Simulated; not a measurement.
## LaYCl2 (model structure) sheet: optical absorption

Wanted: the polarisability per area and the absorbance of a LaYCl2 (model structure) sheet. The structure is a model built here, which may or may not match a known phase.

Program: an electronic-structure code. Level of theory: DFT, PBE, plane-wave PAW, default files, scalar-relativistic, independent-particle optical response without local fields. Results are calculated unless marked as measured.

Most raw output is cut from this account.

## (1) The structure

The cell holds 4 atoms: 1 La, 1 Y and 2 Cl. Its edges and angles: a = 3.851 Å, b = 3.851 Å, c = 36.420 Å, α = 90.0°, β = 90.0°, γ = 60.0°. The Y of the upper face replaced by La in a single layer of YCl. Vacuum lies along c. The height across the vacuum is the one that the program set for its solve, not the one typed.

## (2) Relaxation

The structure was built or cut out here, so it is relaxed before any spectrum is computed.

This step: DFT, PBE, plane-wave PAW, default files, scalar-relativistic, relaxation.

input.yaml reads:

```yaml
crystal:
  lattice:
    - [3.85060512, 0.0, 0.0]
    - [1.92530256, 3.33472185, 0.0]
    - [0.0, 0.0, 22.149085]
  atoms:
    - { symbol: La, position: [0.33333333, 0.33333333, 0.56397192] }
    - { symbol: "Y", position: [0.66666667, 0.66666667, 0.43602808] }
    - { symbol: Cl, position: [0.0, 0.0, 0.35755208] }
    - { symbol: Cl, position: [0.0, 0.0, 0.64244792] }
  periodic: [true, true, false]
kpoints:
  mp_grid: { grid: [8, 8, 1] }
scf:
  occupations: { method: fermi_dirac, width: 0.05 }
hamiltonian:
  xc: pbe
  pseudopotentials: { kind: paw }
output:
  forces: true
  stress: true
relax:
  f_tol: 0.02
  max_steps: 50
  cell: {}
```

Started as:

```sh
> dft run input.yaml --threads 4 --pin off --max-ram 8192MiB --backend cpu --events-out ev --progress --plain --runs-dir out
```

Wall time 16 s (4 threads of Arm Neoverse V2, shared host); peak memory 0.73 GiB; 62 s of CPU time.

With the open boundary the program solves in a cell lengthened to 36.4 Å along the normal; volumes below are of that cell.

Relaxation path:

| step | energy less that of the first step (eV) | largest force component (eV/Å) | volume (Å³) |
| --- | --- | --- | --- |
| 1 | 0.0000 | 0.8889 | 467.66 |
| 2 | -0.0961 | 0.3867 | 473.19 |
| 3 | -0.1082 | 0.0966 | 471.01 |
| 4 | -0.1089 | 0.0047 | 470.35 |
| 5 | -0.1090 | 0.0016 | 470.82 |
| 6* | -0.1090 | 0.0016 | 470.82 |

Relaxation steps marked * repeat the geometry before them on a plane-wave basis chosen anew for their cell, so energy and pressure can jump there.

The run keeps the 6 symmetry operations that it works with, so distortions that break them were not tested.

| cell as run | before | after | change |
| --- | --- | --- | --- |
| a (Å) | 3.851 | 3.864 | +0.3 % |
| b (Å) | 3.851 | 3.864 | +0.3 % |

The atoms that moved most (Å, along periodic axes as changes of fractional coordinates times the final cell, across vacuum about the mean position):

| atom | dx | dy | dz | length |
| --- | --- | --- | --- | --- |
| Cl4 | 0.000 | 0.000 | 0.190 | 0.190 |
| Y2 | 0.000 | 0.000 | -0.133 | 0.133 |
| Cl3 | 0.000 | 0.000 | -0.104 | 0.104 |
| La1 | 0.000 | 0.000 | 0.047 | 0.047 |

The relaxed structure:

```cif
data_structure
_symmetry_space_group_name_H-M 'P 1'
_symmetry_Int_Tables_number 1
_cell_length_a 3.8636
_cell_length_b 3.8636
_cell_length_c 36.4204
_cell_angle_alpha 90.000
_cell_angle_beta 90.000
_cell_angle_gamma 60.000
_cell_volume 470.82
loop_
_atom_site_label
_atom_site_type_symbol
_atom_site_fract_x
_atom_site_fract_y
_atom_site_fract_z
_atom_site_occupancy
La1 La 0.33333 0.33333 0.34428 1
Y2 Y 0.66667 0.66667 0.26151 1
Cl3 Cl 0.00000 0.00000 0.21459 1
Cl4 Cl 0.00000 0.00000 0.39592 1
```

The relaxation ends with a largest force component of 0.0016 eV/Å.

## (3) Ground state and bands

The self-consistent density comes first; it also tells whether there is a gap, which decides the occupations and the need for a Drude term.

This step: DFT, PBE, plane-wave PAW, default files, scalar-relativistic, ground state.

input.yaml reads:

```yaml
crystal:
  lattice:
    - [3.8635729302, 0.0, 0.0]
    - [1.9317864651, 3.3459523069, 0.0]
    - [0.0, 0.0, 36.4203643526]
  atoms:
    - { symbol: La, position: [0.3333333333, 0.3333333333, 0.3442793952] }
    - { symbol: "Y", position: [0.6666666667, 0.6666666667, 0.2615143923] }
    - { symbol: Cl, position: [0.0, 0.0, 0.2145883365] }
    - { symbol: Cl, position: [0.0, 0.0, 0.3959200957] }
  periodic: [true, true, false]
kpoints:
  mp_grid: { grid: [8, 8, 1] }
  band_path:
    path:
      - [0.0, 0.0, 0.0]
      - [0.0, -0.5, 0.0]
      - [0.33333333, -0.33333333, 0.0]
      - [0.0, 0.0, 0.0]
    npoints: 20
scf:
  occupations: { method: fermi_dirac, width: 0.05 }
  n_extra_bands: 8
hamiltonian:
  xc: pbe
  pseudopotentials: { kind: paw }
output:
  forces: true
  stress: true
  populations: true
  write_bands: true
  write_density: true
  write_potential: true
  elf: true
  volumetric_format: npy
```

Run time: 10 s. Hardware: 4 threads; peak memory 0.95 GiB.

Numbers from this step:

```
free energy         : -12263.4856 eV
Fermi energy        : -4.658 eV
electrons           : 36
symmetry operations : 6
gap on the path     : 0 eV
```

There are states at the Fermi level within the smearing, so the occupations stay smeared and the carriers get a Drude term.

Electronic bands along the path, in eV, zero at the Fermi level; # counts the bands kept:

| point | #5 | #6 | #7 | #8 | #9 | #10 | #11 | #12 |
| --- | --- | --- | --- | --- | --- | --- | --- | --- |
| Γ | -3.96 | -3.96 | -1.62 | -0.43 | 1.35 | 1.42 | 1.48 | 1.48 |
| halfway | -4.41 | -4.04 | -1.11 | -0.19 | 0.36 | 1.18 | 1.43 | 1.59 |
| M | -4.52 | -4.15 | -0.70 | -0.13 | 0.00 | 0.74 | 1.62 | 1.62 |
| halfway | -4.46 | -4.32 | -0.52 | -0.05 | 0.03 | 1.02 | 1.57 | 1.57 |
| K | -4.51 | -4.40 | -0.35 | 0.03 | 0.12 | 1.27 | 1.48 | 1.52 |
| halfway | -4.40 | -4.16 | -0.97 | -0.10 | 0.22 | 1.25 | 1.32 | 1.64 |
| Γ | -3.96 | -3.96 | -1.62 | -0.43 | 1.35 | 1.42 | 1.48 | 1.48 |

Valence density in the ca plane at fractional y = 0.000, with atoms of Cl within 0.2 Å of it. It is the smooth field of the valence electrons, not physical close to the nuclei.

Ten even steps from '0' (0.0 e/Å³) to '9' (1.7 e/Å³), each cell a mean:
```
00000000001696972000000000001597883000000000
00000000000268741000000000001258741000000000
00000000000012210000000000000122210000000000
00000000000000000110000001211000000000000000
00000000000000000111000012321000000000000000
00000000000000000111000011221000000000000000
00000000000001100000000001110011100000000000
00000000000135421000000000000135421000000000
00000000001499962000000000001389962000000000
00000000001782683000000000001593493000000000
```
Atoms in or near the plane, at fractional coordinates: Cl at (0.21, 0.00), Cl at (0.40, 0.00).

ELF in the ca plane at fractional y = 0.000, with atoms of Cl within 0.2 Å of it. It is the smooth field of the valence electrons, not physical close to the nuclei.

Ten even steps from '0' (0.00) to '9' (0.88), each cell a mean:
```
00000000000000247997689622478864213798689963
00000000000000136899998411367642101589999852
00000000000000014688984101135321211258987531
00000000000000000234421011112112453113443100
00000000000000000000000122111113675200000000
00000000000000000011110122112113664101110000
00000000000000002467752001123211332126775310
00000000000000125899997211246531111379998742
00000000000000147999899521478753112799899863
00000000000000258996379622489874214896389973
```
Atoms in or near the plane, at fractional coordinates: Cl at (0.21, 0.00), Cl at (0.40, 0.00).

## (4) Spectrum

With the density converged, the vertical transitions are summed over the zone.

This step: DFT, PBE, plane-wave PAW, default files, scalar-relativistic, independent-particle optical response without local fields.

input.yaml, the sections that differ from step 3:

```yaml
kpoints:
  mp_grid: { grid: [11, 11, 1] }
scf:
  occupations: { method: fermi_dirac, width: 0.05 }
output:
  optics:
    e_range: [0, 10]
    de: 0.05
    sigma: 0.05
    drude_damping: 0.05
    nscf_kmesh: { grid: [18, 18, 1] }
    bands: { spectra_wanted_up_to: 10 }
# crystal, hamiltonian: as in step 3
```

Run time: 2.3 min. Hardware: 4 threads; peak memory 2.2 GiB.

This step gave:

```
strongest absorbance peak                           : 8.841 eV
peak absorbance                                     : 14.53 %
bands summed                                        : 73
spectra valid up to                                 : 14.09 eV
program's estimate of the k-sum error in Im epsilon : 0.12 %
electrons in the f-sum                              : 29.38
```

The absorbance of the free sheet, E ∥ x or y has structure finer than the step of the table below, so its rows give means over 0.5 eV, whole bins alone (the curve runs from 0.3 to 10 eV). Peaks (eV: height): 3.00: 13.0, 3.25: 11.2, 4.90: 13.0, 5.20: 11.7, 5.45: 12.4, 5.70: 13.7, 8.85: 14.5.

Absorbance of the free sheet, E ∥ x or y against photon energy; means over each step:

| photon energy (eV) | absorbance of the free sheet, E ∥ x or y (%) |
| --- | --- |
| 1.0 | 1.67 |
| 1.5 | 5.46 |
| 2.0 | 3.85 |
| 2.5 | 6.19 |
| 3.0 | 9.48 |
| 3.5 | 5.52 |
| 4.0 | 3.94 |
| 4.5 | 7.82 |
| 5.0 | 10.4 |
| 5.5 | 10.9 |
| 6.0 | 8.55 |
| 6.5 | 7.10 |
| 7.0 | 7.41 |
| 7.5 | 8.66 |
| 8.0 | 10.4 |
| 8.5 | 10.9 |
| 9.0 | 11.3 |
| 9.5 | 8.57 |

The Im polarisability per area, E ∥ x or y has structure finer than the step of the table below, so its rows give means over 0.25 eV, whole bins alone (the curve runs from 0.3 to 10 eV). Peaks (eV: height): 0.400: 38.4, 1.600: 10.7, 3.000: 7.85.

Table of Im polarisability per area, E ∥ x or y by photon energy; means over each step:

| photon energy (eV) | Im polarisability per area, E ∥ x or y (Å) |
| --- | --- |
| 0.50 | 22.5 |
| 0.75 | 3.78 |
| 1.00 | 1.78 |
| 1.25 | 4.39 |
| 1.50 | 7.28 |
| 1.75 | 4.10 |
| 2.00 | 3.38 |
| 2.25 | 2.26 |
| 2.50 | 4.78 |
| 2.75 | 4.84 |
| 3.00 | 6.25 |
| 3.25 | 5.03 |
| 3.50 | 2.01 |
| 3.75 | 1.86 |
| 4.00 | 1.51 |
| 4.25 | 1.86 |
| 4.50 | 3.14 |
| 4.75 | 3.61 |
| 5.00 | 3.73 |
| 5.25 | 3.29 |
| 5.50 | 3.48 |
| 5.75 | 3.51 |
| 6.00 | 2.47 |
| 6.25 | 1.97 |
| 6.50 | 1.83 |
| 6.75 | 1.71 |
| 7.00 | 1.85 |
| 7.25 | 1.91 |
| 7.50 | 1.91 |
| 7.75 | 2.22 |
| 8.00 | 2.18 |
| 8.25 | 2.33 |
| 8.50 | 2.13 |
| 8.75 | 2.72 |
| 9.00 | 2.24 |
| 9.25 | 1.70 |
| 9.50 | 1.61 |
| 9.75 | 1.24 |

The Re polarisability per area, E ∥ x or y by photon energy:

photon energy (eV), Re polarisability per area, E ∥ x or y (Å) and a bar from the least value:
```
     0.50      -21.4 
     0.75       -6.6 #################
     1.00        0.9 #########################
     1.25        2.5 ###########################
     1.50        4.4 #############################
     1.75       -0.1 ########################
     2.00        1.7 ##########################
     2.25        1.6 ##########################
     2.50        4.9 ##############################
     2.75        1.7 ##########################
     3.00        1.0 ##########################
     3.25       -0.1 ########################
     3.50       -0.8 #######################
     3.75        0.3 #########################
     4.00        1.1 ##########################
     4.25        2.1 ###########################
     4.50        2.6 ###########################
     4.75        1.8 ##########################
     5.00       -0.2 ########################
     5.25        0.0 ########################
     5.50       -0.2 ########################
     5.75       -1.2 #######################
     6.00       -0.6 ########################
     6.25       -0.2 ########################
     6.50       -0.3 ########################
     6.75        0.1 ########################
     7.00        0.8 #########################
     7.25        0.4 #########################
     7.50        0.3 #########################
     7.75        0.5 #########################
     8.00        0.2 #########################
     8.25       -0.1 ########################
     8.50        0.0 ########################
     8.75        0.0 ########################
     9.00       -1.1 #######################
     9.25       -0.5 ########################
     9.50       -0.9 #######################
     9.75       -0.5 ########################
    10.00       -0.3 ########################
```

## (5) Results

```yaml
gap_on_the_path: 0 eV
strongest_absorbance_peak: 8.84 eV
peak_absorbance: 14.5 %
```

In words: At this level (PBE, independent particles) the LaYCl2 sheet is metallic or nearly so and absorbs 2.2 % of green light at normal incidence. In the base run the highest peak of the absorbance, the carriers’ rise at the lowest energies apart, is 14.5 % of normally incident light, at 8.84 eV (E ∥ x, up to 10 eV). The carriers' damping of 0.05 eV is typed, not computed; it shapes the response at the lowest energies. Spin-orbit coupling is left out although heavy atoms are present. In the base run the cell is 36.4 Å high, and the in-plane polarisability is (ε − 1) times that height over 4π; a run in another cell uses its own height. Bands touch or overlap by little at this level, so the carriers are few and their weight hangs on smearing, mesh and functional. The Fermi-Dirac width of 0.05 eV acts as an electron temperature of 580 K in the carriers' term.

[Logs are printed without paths, hosts, clocks, repeated set-up lines and the standing remarks that a program may print on its own settings, such as how far it seeks lower states.]

[Hosts, paths, dates, database ids (printed as entryN), source tags and the programs' standing remarks are cut or masked in the printed files.]
